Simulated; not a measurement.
# ε∞ of AlN (P6_3mc): meshes, functionals and mistakes, part 2 of 2

Aim: ε∞ of AlN (P6_3mc) over meshes, functionals and two methods.

Linear response on several functionals, plane waves, PAW.

So far. Step 2 (Perturbation theory, PBE, 6×6×2): One over ε∞ averages 0.23, near the quarter of exact exchange in PBE0.

The database entry behind the starting cell differs from later determinations by our own check (inner coordinate u about 0.002 short), so it need not match the best structure at ambient conditions.

In doubt: masses and optical values from hybrid runs of this build are listed as unsure (step 13), which bears on optical spectra.

## 9. Sum over states, PBE, 6×6×2

This step: independent-particle optics on PBE, plane waves, PAW.

The input, input.yaml:

```yaml
crystal:
  lattice:
    - [3.113, 0.0, 0.0]
    - [-1.5565, 2.695937082, 0.0]
    - [0.0, 0.0, 4.981]
  atoms:
    - { symbol: Al, position: [0.3333333333, 0.6666666667, 0.0] }
    - { symbol: Al, position: [0.6666666667, 0.3333333333, 0.5] }
    - { symbol: "N", position: [0.3333333333, 0.6666666667, 0.38] }
    - { symbol: "N", position: [0.6666666667, 0.3333333333, 0.88] }
kpoints:
  mp_grid: { grid: [6, 6, 2] }
hamiltonian:
  xc: pbe
scf:
  occupations: { method: fixed }
  n_extra_bands: 28
output:
  optics: { e_range: [0, 30], de: 0.1, sigma: 0.2 }
```

On the command line:

```console
$ dft run input.yaml --threads 3 --pin off --max-ram 92160MiB --backend cuda --events-out ev --progress --plain --runs-dir out --devices 1 --max-vram 13GiB  # rebuilt from the run's record
```

Numbers of over 12 decimals in the logs are rounded to 6 here.

The program printed:

```text
[...]
GPUs: using 1 of 1 available (devices: 1).
[...]
GPU FFT provider: cuFFT
GPU libraries: cuBLAS 13.8.2, cuFFT 12.4.0, cuSOLVER 12.3.4
Crystal: 4 atoms, lattice volume = 41.803 Å³
Basis set: ecut = 420 eV, 809 PW (Γ)
Bands: 36, of which v1, the nominal top of the filled ones, is band 8 counted from 1 (7 counted from 0)
Symmetry: 12 space group operations
[...]
k-points: 14 of 72
[...]
GPU buffer pool allocated for 20736 grid points (all kernels)
[...]
SCF iter   1: F=—  HF=-1848.496246 eV  |F-HF|=—  |Δ(HF+E_count)|=         —  Δρ=8.10e-4  dr2=1.31e-4  ethr=1.77e-3  ⟨swp⟩=4.6  Hψ=1868  notcnv=0  defer=332
[...]
SCF iter   7: F=-1848.496489 eV  HF=-1848.496489 eV  |F-HF|=0.00e0  |Δ(HF+E_count)|=  2.41e-11  Δρ=5.33e-8  dr2=6.32e-13  ethr=1.00e-12  ⟨swp⟩=9.1  Hψ=3206  notcnv=0
SCF 1 converged in 7 iterations: F = -1848.496489 eV  dr2 = 6.32e-13
[...]
Optics k sum: 0 of 14 k-points
Optics k sum: 1 of 14 k-points
[...]
Optics k sum: 14 of 14 k-points
[...]
SCF converged after 7 iterations
Free energy (F): -1848.496489 eV
[...]
Internal energy: -1848.496489 eV  (E = F + TS)
E sigma→0 (E₀):  -1848.496489 eV
Fermi energy:    7.119913 eV
[...]
--- Band table (eV; the first three rows and the last of 14) ---
  k-point 0: bands = [... 4 lower, 6.2912, 6.9406, 6.9406, 7.1199, 11.3328, 13.7887, 17.7306, 18.2934, ... 24 higher]
  k-point 1: bands = [... 4 lower, 6.6062, 6.6062, 6.6062, 6.6062, 13.5861, 13.5861, 17.4714, 17.4714, ... 24 higher]
  k-point 2: bands = [... 4 lower, 5.6524, 5.9000, 6.8619, 6.9494, 12.6159, 14.8484, 16.3056, 16.9152, ... 24 higher]
  k-point 13: bands = [... 4 lower, 3.3013, 3.3013, 6.3421, 6.3421, 14.5526, 14.5526, 14.9886, 14.9886, ... 24 higher]
```

It took 9.7 s on 1 × NVIDIA H100 80GB HBM3 (shared by 6 runs) with 3 threads of AMD EPYC 7R13 (Zen 3), shared host; peak memory 0.99 GiB.

This step gave:

| Item | Value |
| --- | --- |
| ε∞ without local fields (xx, yy, zz) | 4.591, 4.591, 4.772 |
| electrons in the f-sum (xx, yy, zz) | 12.88, 12.88, 12.83 |
| bands in the explicit sum (the static value is completed to all bands) | 36 |

The sum gives ε∞ = 4.59 and 4.77 without local fields.

The ε₂ has structure finer than the step of the table below, so its rows give means over 1 eV, whole bins alone (the curve runs from 0 to 30 eV). Peaks (eV: height): xx=yy 7.9: 9.45, 10.8: 6.82, 11.8: 5.77; zz 6.8: 9.84, 9.8: 7.10, 11.8: 7.21.

Independent particles, no local fields, Gaussian width 0.2 eV. ε₂ against photon energy; means over each step:

| photon energy (eV) | xx=yy | zz |
| --- | --- | --- |
| 3 | 0 | 0 |
| 4 | 0.0469 | 0.121 |
| 5 | 0.767 | 0.880 |
| 6 | 2.31 | 3.89 |
| 7 | 6.68 | 9.33 |
| 8 | 8.50 | 5.71 |
| 9 | 5.45 | 4.39 |
| 10 | 4.44 | 6.14 |
| 11 | 5.48 | 4.57 |
| 12 | 5.50 | 5.93 |
| 13 | 4.58 | 4.10 |
| 14 | 2.95 | 2.50 |
| 15 | 1.80 | 1.94 |
| 16 | 1.20 | 1.21 |
| 17 | 0.890 | 0.883 |
| 18 | 0.481 | 0.467 |
| 19 | 0.410 | 0.421 |
| 20 | 0.324 | 0.391 |
| 21 | 0.293 | 0.365 |
| 22 | 0.242 | 0.323 |
| 23 | 0.258 | 0.284 |
| 24 | 0.278 | 0.258 |
| 25 | 0.310 | 0.304 |
| 26 | 0.316 | 0.291 |
| 27 | 0.331 | 0.249 |
| 28 | 0.327 | 0.242 |
| 29 | 0.243 | 0.215 |

## 10. Sum over states, PBE, 12×12×6

input.yaml, as its differences from that of step 9:

```diff
@@ -11,3 +11,3 @@
 kpoints:
-  mp_grid: { grid: [6, 6, 2] }
+  mp_grid: { grid: [12, 12, 6] }
 hamiltonian:
```

The program printed:

```text
[...]
GPUs: using 1 of 1 available (devices: 1).
[...]
GPU FFT provider: cuFFT
GPU libraries: cuBLAS 13.8.2, cuFFT 12.4.0, cuSOLVER 12.3.4
Crystal: 4 atoms, lattice volume = 41.803 Å³
Basis set: ecut = 420 eV, 809 PW (Γ)
Bands: 36, of which v1, the nominal top of the filled ones, is band 8 counted from 1 (7 counted from 0)
Symmetry: 12 space group operations
[...]
--- Band table (eV; the first three rows and the last of 76) ---
  k-point 0: bands = [... 4 lower, 6.2905, 6.9399, 6.9399, 7.1194, 11.3323, 13.7884, 17.7301, 18.2932, ... 24 higher]
  k-point 1: bands = [... 4 lower, 6.3319, 6.5209, 6.8938, 6.8938, 11.8238, 13.8548, 17.5576, 18.2601, ... 24 higher]
  k-point 2: bands = [... 4 lower, 6.4457, 6.4457, 6.7701, 6.7701, 12.7746, 13.9123, 17.2871, 18.3045, ... 24 higher]
  k-point 75: bands = [... 4 lower, 3.3008, 3.3008, 6.3416, 6.3416, 14.5522, 14.5522, 14.9884, 14.9884, ... 24 higher]
[key lines of the parts left out:]
SCF converged after 7 iterations
Free energy (F): -1848.497948 eV
Fermi energy:    7.119449 eV
```

Run time: 17 s. Hardware: 1 × NVIDIA H100 80GB HBM3 (shared by 6 runs) with 3 threads; peak memory 1.2 GiB; 35 s of CPU time.

This step gave:

```
ε∞ without local fields (xx, yy, zz)                                   : 4.590, 4.590, 4.773
electrons in the f-sum (xx, yy, zz)                                    : 12.87, 12.87, 12.83
bands in the explicit sum (the static value is completed to all bands) : 36
```

The sum gives ε∞ = 4.59 and 4.77 without local fields.

The ε₂ has structure finer than the step of the table below, so its rows give means over 1 eV, whole bins alone (the curve runs from 0 to 30 eV). Peaks (eV: height): xx=yy 7.9: 9.46, 10.8: 6.81, 11.8: 5.77; zz 6.8: 9.87, 9.8: 7.10, 11.8: 7.19.

Independent particles, no local fields, Gaussian width 0.2 eV. The ε₂ by photon energy; means over each step:

| photon energy (eV) | xx=yy | zz |
| --- | --- | --- |
| 3 | 0 | 0 |
| 4 | 0.0464 | 0.121 |
| 5 | 0.767 | 0.880 |
| 6 | 2.31 | 3.89 |
| 7 | 6.68 | 9.34 |
| 8 | 8.50 | 5.71 |
| 9 | 5.45 | 4.39 |
| 10 | 4.44 | 6.14 |
| 11 | 5.48 | 4.57 |
| 12 | 5.49 | 5.93 |
| 13 | 4.58 | 4.10 |
| 14 | 2.95 | 2.50 |
| 15 | 1.80 | 1.94 |
| 16 | 1.20 | 1.21 |
| 17 | 0.889 | 0.884 |
| 18 | 0.481 | 0.465 |
| 19 | 0.410 | 0.421 |
| 20 | 0.324 | 0.391 |
| 21 | 0.294 | 0.365 |
| 22 | 0.242 | 0.323 |
| 23 | 0.258 | 0.284 |
| 24 | 0.277 | 0.257 |
| 25 | 0.310 | 0.304 |
| 26 | 0.317 | 0.291 |
| 27 | 0.331 | 0.250 |
| 28 | 0.327 | 0.242 |
| 29 | 0.243 | 0.215 |

## 11. Sum over states, PBE, 12×12×8

input.yaml, as its differences from that of step 10:

```diff
@@ -11,3 +11,3 @@
 kpoints:
-  mp_grid: { grid: [12, 12, 6] }
+  mp_grid: { grid: [12, 12, 8] }
 hamiltonian:
```

The program printed:

```text
[...]
GPUs: using 1 of 1 available (devices: 1).
[...]
GPU FFT provider: cuFFT
GPU libraries: cuBLAS 13.8.2, cuFFT 12.4.0, cuSOLVER 12.3.4
Crystal: 4 atoms, lattice volume = 41.803 Å³
Basis set: ecut = 420 eV, 809 PW (Γ)
Bands: 36, of which v1, the nominal top of the filled ones, is band 8 counted from 1 (7 counted from 0)
Symmetry: 12 space group operations
[...]
--- Band table (eV; the first three rows and the last of 95) ---
  k-point 0: bands = [... 4 lower, 6.2905, 6.9399, 6.9399, 7.1194, 11.3323, 13.7884, 17.7301, 18.2932, ... 24 higher]
  k-point 1: bands = [... 4 lower, 6.3141, 6.7652, 6.9135, 6.9135, 11.6264, 13.8285, 17.6277, 18.2701, ... 24 higher]
  k-point 2: bands = [... 4 lower, 6.3809, 6.3809, 6.8399, 6.8399, 12.2875, 13.9054, 17.4017, 18.2602, ... 24 higher]
  k-point 94: bands = [... 4 lower, 3.3008, 3.3008, 6.3416, 6.3416, 14.5522, 14.5522, 14.9884, 14.9884, ... 24 higher]
[key lines of the parts left out:]
SCF converged after 7 iterations
Free energy (F): -1848.497983 eV
Fermi energy:    7.119446 eV
```

The job ended after 20 s (1 × NVIDIA H100 80GB HBM3 (shared by 6 runs) with 3 threads; peak memory 1.3 GiB; 36 s of CPU time).

This step gave:

```yaml
eps_infinity_without_local_fields_xx_yy_zz: 4.590, 4.590, 4.773
electrons_in_the_f_sum_xx_yy_zz: 12.87, 12.87, 12.83
bands_in_the_explicit_sum_the_static_value_is_completed_to_all_bands: 36
```

The sum gives ε∞ = 4.59 and 4.77 without local fields.

## 12. A faulty input

This step: dielectric response by perturbation theory, PBE, plane waves, PAW.

input.yaml, the sections that differ from step 11:

```yaml
kpoints:
  mp_grid: { grid: [1, 1, 1] }
scf:
  occupations: { method: fixed }
dielectric:
  field_mesh: kpoints
# crystal, hamiltonian: as in step 11
# output: removed
```

The program printed:

```text
GPUs: using 1 of 1 available (devices: 1).
[...]
GPU FFT provider: cuFFT
GPU libraries: cuBLAS 13.8.2, cuFFT 12.4.0, cuSOLVER 12.3.4
Crystal: 4 atoms, lattice volume = 41.803 Å³
Basis set: ecut = 420 eV, 809 PW (Γ), exchange–correlation on 48×48×72 points (8 copies of the dense FFT grid, shifted against one another)
Bands: 12, of which v1, the nominal top of the filled ones, is band 8 counted from 1 (7 counted from 0)
Symmetry: 12 space group operations
k-points: 1
[...]
GPU buffer pool allocated for 20736 grid points (all kernels)
[...]
SCF iter   1: F=—  HF=-1837.212375 eV  |F-HF|=—  |Δ(HF+E_count)|=         —  Δρ=9.24e-2  dr2=3.19e0  ethr=1.77e-3  ⟨swp⟩=5.0  Hψ=66  notcnv=0  defer=2
[...]
SCF iter   8: F=-1836.330736 eV  HF=-1836.330736 eV  |F-HF|=1.14e-10  |Δ(HF+E_count)|=   1.56e-8  Δρ=4.86e-7  dr2=4.76e-11  ethr=1.00e-12  ⟨swp⟩=5.0  Hψ=84  notcnv=0
SCF 1 converged in 8 iterations: F = -1836.330736 eV  dr2 = 4.76e-11
[...]
SCF converged after 8 iterations
Free energy (F): -1836.330736 eV
[...]
Internal energy: -1836.330736 eV  (E = F + TS)
E sigma→0 (E₀):  -1836.330736 eV
Fermi energy:    8.436271 eV
[...]
--- Band table (eV) ---
  k-point 0: bands = [... 4 lower, 7.5994, 8.3631, 8.3631, 8.4363, 12.2433, 14.4537, 18.6385, 18.6385]
[...]
ε∞ (high-frequency dielectric tensor):
        2.492726    -0.000000     0.000000
       -0.000000     2.492726     0.000000
        0.000000     0.000000     3.776419
  Born effective charges Z* (e; rows j = field, columns β = displacement):
    site 0:
         2.56193   -0.00000    0.00000
        -0.00000    2.56193    0.00000
        -0.00000    0.00000    2.43020
    site 1:
         2.56193   -0.00000    0.00000
        -0.00000    2.56193    0.00000
[...]
site 2:
[...]
-0.00000   -0.00000   -2.43020
    site 3:
        -2.56193    0.00000   -0.00000
         0.00000   -2.56193    0.00000
        -0.00000    0.00000   -2.43020
  Z* charge neutrality: 4.770e-5 e pre-enforcement
[...]
```

The job ended after 6.3 s (1 × NVIDIA H100 80GB HBM3 (shared by 6 runs) with 3 threads; peak memory 0.89 GiB; 3 s of CPU time).

The run ended normally, though the input holds a fault or crude settings.

The fault: perturbation theory at the zone centre alone. One point can't sample the zone of a small cell, so density and response are both far off.

## 13. Sum over states, HSE06, 6×6×4

The independent-particle spectrum shows where the oscillator strength lies, before excitons and local fields.

This step: independent-particle optics on HSE06, plane waves, PAW.

input.yaml, as its differences from that of step 12:

```diff
@@ -11,8 +11,9 @@
 kpoints:
-  mp_grid: { grid: [1, 1, 1] }
+  mp_grid: { grid: [6, 6, 4] }
 hamiltonian:
-  xc: pbe
+  xc: hse06
 scf:
   occupations: { method: fixed }
-dielectric:
-  field_mesh: kpoints
+  n_extra_bands: 15
+output:
+  optics: { e_range: [0, 30], de: 0.1, sigma: 0.2 }
```

The program printed:

```text
[...]
GPUs: using 1 of 1 available (devices: 1).
[...]
davidson cushion auto → on  (no smearing: the cushion is to keep the highest requested band from converging to the state above it; pin scf.eigensolver.cushion to override)
[...]
GPU FFT provider: cuFFT
GPU libraries: cuBLAS 13.8.2, cuFFT 12.4.0, cuSOLVER 12.3.4
Crystal: 4 atoms, lattice volume = 41.803 Å³
Basis set: ecut = 420 eV, 809 PW (Γ)
[...]
Fermi energy:    6.200834 eV
[...]
--- Band table (eV; the first three rows and the last of 21) ---
  k-point 0: bands = [... 4 lower, 5.2902, 6.0061, 6.0061, 6.2008, 11.7804, 14.3526, 18.6565, 18.9924, ... 11 higher]
  k-point 1: bands = [... 4 lower, 5.3895, 5.3895, 5.8955, 5.8955, 12.7670, 14.4818, 18.2645, 18.9507, ... 11 higher]
  k-point 2: bands = [... 4 lower, 5.6368, 5.6368, 5.6368, 5.6368, 14.1570, 14.1570, 18.2381, 18.2381, ... 11 higher]
  k-point 20: bands = [... 4 lower, 2.0875, 2.0875, 5.3493, 5.3493, 15.1066, 15.1066, 15.5637, 15.5637, ... 11 higher]
[key lines of the parts left out:]
Free energy (F): -1849.421244 eV
```

It took 20 s on 1 × NVIDIA H100 80GB HBM3 (shared by 6 runs) with 3 threads; peak memory 1.2 GiB; 13 s of CPU time.

This step gave:

```
ε∞ without local fields (xx, yy, zz)                                   : 3.826, 3.826, 3.924
electrons in the f-sum (xx, yy, zz)                                    : 12.60, 12.60, 12.59
bands in the explicit sum (the static value is completed to all bands) : 23
```

The sum gives ε∞ = 3.83 and 3.92 without local fields.

## 14. The values together

Times are wall times on 1 × NVIDIA H100 80GB HBM3 (shared by 6 runs) with 3 threads of AMD EPYC 7R13 (Zen 3), shared host, good to a factor of about two.

| run | ε∞, low | middle | high | mean | time |
| --- | --- | --- | --- | --- | --- |
| perturbation theory, PBE, 6×6×2 | 4.42 | 4.42 | 4.44 | 4.43 | 3 s |
| perturbation theory, PBE, 6×6×4 | 4.42 | 4.42 | 4.64 | 4.49 | 3.8 s |
| perturbation theory, PBE, 12×12×6 | 4.45 | 4.45 | 4.65 | 4.51 | 16 s |
| perturbation theory, PBE, 12×12×8 | 4.45 | 4.45 | 4.65 | 4.51 | 23 s |
| perturbation theory, LDA, 9×9×4 (response on 400 points) | 4.45 | 4.45 | 4.64 | 4.51 | 16 s |
| perturbation theory, r2SCAN, 9×9×4 (response on 400 points) | 4.15 | 4.15 | 4.32 | 4.21 | 27 s |
| perturbation theory, PBE, 9×9×4 (response on 400 points) | 4.45 | 4.45 | 4.64 | 4.51 | 22 s |
| sum over states, PBE, 6×6×2 | 4.59 | 4.59 | 4.77 | 4.65 | 9.7 s |
| sum over states, PBE, 12×12×6 | 4.59 | 4.59 | 4.77 | 4.65 | 17 s |
| sum over states, PBE, 12×12×8 | 4.59 | 4.59 | 4.77 | 4.65 | 20 s |
| perturbation theory, PBE, 1×1×1 (perturbation theory at the zone centre alone) | 2.49 | 2.49 | 3.78 | 2.92 | 6.3 s |
| sum over states, HSE06, 6×6×4 | 3.83 | 3.83 | 3.92 | 3.86 | 20 s |

## 15. What came out

| Property | Result |
| --- | --- |
| perturbation theory, PBE, 12×12×8 | 4.45, 4.45, 4.65 |
| sum over states, PBE, 12×12×8 | 4.59, 4.59, 4.77 |
| perturbation theory, LDA, 9×9×4 (response on 400 points) | 4.45, 4.45, 4.64 |
| perturbation theory, r2SCAN, 9×9×4 (response on 400 points) | 4.15, 4.15, 4.32 |
| perturbation theory, PBE, 9×9×4 (response on 400 points) | 4.45, 4.45, 4.64 |
| sum over states, HSE06, 6×6×4 | 3.83, 3.83, 3.92 |

In words: By perturbation theory the mean goes from 4.43 on 6×6×2 to 4.51 on 12×12×8; the last step moves it by 0.0 %. By sum over states the mean goes from 4.65 on 6×6×2 to 4.65 on 12×12×8; the last step moves it by 0.0 %. The program integrates within each cell of the mesh, so this is no plain sum over the typed points. On 9×9×4 the functionals give 4.51 (LDA), 4.21 (r2SCAN) and 4.51 (PBE). The sum over HSE06 states gives 3.86; its wider gap lowers the response. Faulty inputs that left ε∞ within 3 % of the sound run are not shown: four empty bands in the optics, optics on a mesh far too coarse and cutoff far too low. Perturbation theory holds local fields and the xc kernel, the sum over states neither; ions are clamped in both.

[Paths, hosts, dates, memory and timing lines, banners, echoed tables and standing remarks are left out of the program output.]

[Logs are printed without paths, hosts, clocks, repeated set-up lines and the standing remarks that a program may print on its own settings, such as how far it seeks lower states.]

[Runs of the session that timed out or met a known fault of the program may be left out.]

[Cells called generated may have been cut or substituted from an entry of the Crystallography Open Database or the Materials Project.]

[Hosts, paths, dates, database ids (printed as entryN), source tags and the programs' standing remarks are cut or masked in the printed files.]
